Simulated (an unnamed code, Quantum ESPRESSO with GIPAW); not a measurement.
# LiF: relaxing the structure ahead of an NMR calculation

Shieldings are sensitive to bond lengths. How much do they change when the atoms and cell of LiF are relaxed?

The geometry is computed with Quantum ESPRESSO with GIPAW 8.0dev (patched build); DFT, PBE, plane-wave PAW (pslibrary 1.0.0 recipes), relaxation.

### 1. The structure

It takes space group P6_3mc (No. 186, hexagonal). Conventional cell: a = 3.061 Å, b = 3.061 Å, c = 4.807 Å, α = 90.00°, β = 90.00°, γ = 120.00°. Nearest to F lie 4 Li at 1.85 to 1.86 Å. Li has 4 F at 1.85 to 1.86 Å nearest. Farther neighbours and most contacts between anions are not listed.

### 2. A first single point

This run solves the electrons self-consistently at fixed geometry.

Input file input.yaml:

```yaml
crystal:
  lattice:
    - [3.0609398175, 0.0, 0.0]
    - [-1.5304699087, 2.6508516414, 0.0]
    - [0.0, 0.0, 4.80732457]
  atoms:
    - { symbol: F, position: [0.6666666667, 0.3333333333, 0.49384374] }
    - { symbol: F, position: [0.3333333333, 0.6666666667, 0.99384374] }
    - { symbol: Li, position: [0.6666666667, 0.3333333333, 0.88115426] }
    - { symbol: Li, position: [0.3333333333, 0.6666666667, 0.38115426] }
kpoints:
  mp_grid: { grid: [7, 7, 4] }
scf:
  occupations: { method: fermi_dirac, width: 0.02 }
hamiltonian:
  xc: pbe
output:
  forces: true
  stress: true
  efg: { quadrupole_moments_barn: { Li: -0.0401 } }
```

Command:

```bash
$ dft run input.yaml --threads 2 --pin off --max-ram 4096MiB --backend cpu --events-out ev --progress --plain --runs-dir out
```

Numbers of over 12 decimals in the logs are rounded to 6 here.

The log of the run:

```text
Engine: dft, aarch64-unknown-linux-gnu
Pseudopotentials: kind: paw
Pseudopotential: F, paw, valence charge 7, recommended cutoff 420 eV (normal), F.paw
Pseudopotential: Li, paw, valence charge 3, recommended cutoff 420 eV (normal), Li.paw
Functional definition: PBE
  parameter kappa = 0.804
  parameter beta = 0.066725
  exchange = pbe_x(kappa = kappa, mu = beta*pi^2/3)
  correlation = pbe_c(beta = beta)
Crystal: 4 atoms, lattice volume = 39.007 Å³
Basis set: ecut = 420 eV, 761 PW (Γ), exchange–correlation on 48×48×72 points (8 copies of the dense FFT grid, shifted against one another)
Bands: 14, of which v1, the nominal top of the filled ones, is band 10 counted from 1 (9 counted from 0)
Symmetry: 12 space group operations
Space group: P63mc (ITA 186), of the structure as read, at distance tolerance 3.4e-5 Å
k-points: 24 of 196 (time reversal used)
Non-local potential: F, projectors of the file, l = 0: 2, l = 1: 2, l = 2: 1
Non-local potential: Li, projectors of the file, l = 0: 3, l = 1: 2, l = 2: 1
PAW form: soft (Blöchl's): semilocal exchange-correlation on the pseudo side does not see the compensation charge
PAW one-centre angular grid: F, 110 points (default); XC on 64 Gauss nodes
PAW one-centre angular grid: Li, 110 points (default); XC on 64 Gauss nodes
Initial density: superposition of atomic densities (neutral atoms: chi_scale 0, normalization atom), corrected by the library's trained network
Initial wavefunctions: pseudopotential atomic-orbital guess
Functional: x = pbe(κ = 0.804, μ = 0.219515), c = pbe(β = 0.066725)
SCF iter   1: F=—  HF=-2032.343562 eV  |F-HF|=—  |Δ(HF+E_count)|=         —  Δρ=7.02e-4  dr2=1.03e-4  ethr=1.77e-3  ⟨swp⟩=5.9  Hψ=1649  notcnv=0
preconditioner: auto → none  [insulator: Δε(μ)=7.924 eV  Ē_g=18.982 eV  σ=0.020 eV  W_gap=1.00  n_scr=8 (ndim 8)  ℏωp=23.8 eV  f_vac=0.077  D(μ)=0.00/eV (n_scr^D=0)  ε∞_Penn≈2.6]
SCF iter   2: F=—  HF=-2032.343594 eV  |F-HF|=—  |Δ(HF+E_count)|=   3.24e-5  Δρ=3.49e-4  dr2=2.72e-5  ethr=5.13e-7  ⟨swp⟩=2.0  Hψ=815  notcnv=0
SCF iter   3: F=—  HF=-2032.343807 eV  |F-HF|=—  |Δ(HF+E_count)|=   2.13e-4  Δρ=3.74e-4  dr2=3.23e-5  ethr=1.36e-7  ⟨swp⟩=2.0  Hψ=622  notcnv=0
SCF iter   4: F=—  HF=-2032.343797 eV  |F-HF|=—  |Δ(HF+E_count)|=   9.85e-6  Δρ=6.36e-5  dr2=7.82e-7  ethr=1.36e-7  ⟨swp⟩=2.1  Hψ=470  notcnv=0
SCF iter   5: F=—  HF=-2032.343798 eV  |F-HF|=—  |Δ(HF+E_count)|=   1.02e-6  Δρ=3.62e-5  dr2=3.01e-7  ethr=3.91e-9  ⟨swp⟩=2.2  Hψ=436  notcnv=0
SCF iter   6: F=-2032.343798 eV  HF=-2032.343798 eV  |F-HF|=1.95e-8  |Δ(HF+E_count)|=   5.12e-8  Δρ=1.05e-5  dr2=2.58e-8  ethr=5.00e-10  ⟨swp⟩=2.0  Hψ=1169  notcnv=0
SCF 1 converged in 6 iterations: F = -2032.343798 eV  dr2 = 2.58e-8
[...]
SCF converged after 6 iterations
Free energy (F): -2032.343798 eV
Harris-Foulkes:  -2032.343798 eV  (|F-HF|=1.95e-8)
Internal energy: -2032.343798 eV  (E = F + TS)
E sigma→0 (E₀):  -2032.343798 eV
Fermi energy:    3.265348 eV
--- Per-component energies (eV) ---
  E_band       = -263.587000
  E_kinetic    = 461.726729
  E_local      = -1466.319976  (includes V_loc(G=0)·N_el)
  E_nonlocal   = 81.042246
  E_hartree    = 526.766859
  E_xc         = -183.488232
  E_vxc        = -235.299818  (∫ρ·V_xc dr)
  E_paw        = -443.801639  (= ΣΔE_a)
  E_vpaw       = -158.267993  (= ΣTr[D̂ρ^β])
  E_aug_tail   = 0.003960  (compensation charges beyond the density's cutoff)
  E_ewald      = -1008.273745
  E_smearing   = -0.000000  (= −TS)
  E_closure    = -0.000000  (closes the sum)
  Σ components = -2032.343798   (vs F -2032.343798, Δ=0.00e0)
--- Forces (eV/Å), atoms counted from 1 ---
  atom   1  F      0.00000000    -0.00000000     0.00154450
  atom   2  F      0.00000000     0.00000000     0.00154450
  atom   3  Li    -0.00000000     0.00000000    -0.00154886
  atom   4  Li     0.00000000    -0.00000000    -0.00154886
  max |Σ_I F_I| component: 8.73e-6 eV/Å
--- Stress (GPa, compression-positive) ---
        3.728866       0.000000       0.000000
        0.000000       3.728866      -0.000000
        0.000000       0.000000       3.328092
  P = ⅓ Tr σ = 3.5953 GPa (35.953 kbar)
--- PAW observables at the nuclei: V_zz in 10²¹ V/m², potentials from the cell's mean, atoms counted from 1 ---
  atom   1  F  V_zz =    -0.089415   η = 0.0000   by run symmetry: allowed
            electrostatic potential = -733.697796 V   contact ρ = none
  atom   2  F  V_zz =    -0.089415   η = 0.0000   by run symmetry: allowed
            electrostatic potential = -733.697796 V   contact ρ = none
  atom   3  Li V_zz =    +0.022741   η = 0.0000   by run symmetry: allowed   C_q = -0.0221 MHz
            electrostatic potential = -165.924096 V   contact ρ = none
  atom   4  Li V_zz =    +0.022741   η = 0.0000   by run symmetry: allowed   C_q = -0.0221 MHz
            electrostatic potential = -165.924096 V   contact ρ = none
```

Elapsed: 0.82 s, on 2 threads of Arm Neoverse V2, shared host; peak memory 0.29 GiB.

| Property | Result |
| --- | --- |
| free energy | -2032.3438 eV |
| Fermi energy | 3.265 eV |
| gap by band count | 7.923 eV |
| electrons | 20 |
| symmetry operations | 12 |
| pressure | 3.595 GPa |

At 3.6 GPa the cell is away from the equilibrium volume of this level: left free, it would expand.

(Continued in part 2 of 2.)

[Banner, clock, file and message-heading lines were taken out of the pw.x and gipaw.x logs.]

[Logs are printed without paths, hosts, clocks, repeated set-up lines and the standing remarks that a program may print on its own settings, such as how far it seeks lower states.]

[Hosts, paths, dates, database ids (printed as entryN), source tags and the programs' standing remarks are cut or masked in the printed files.]
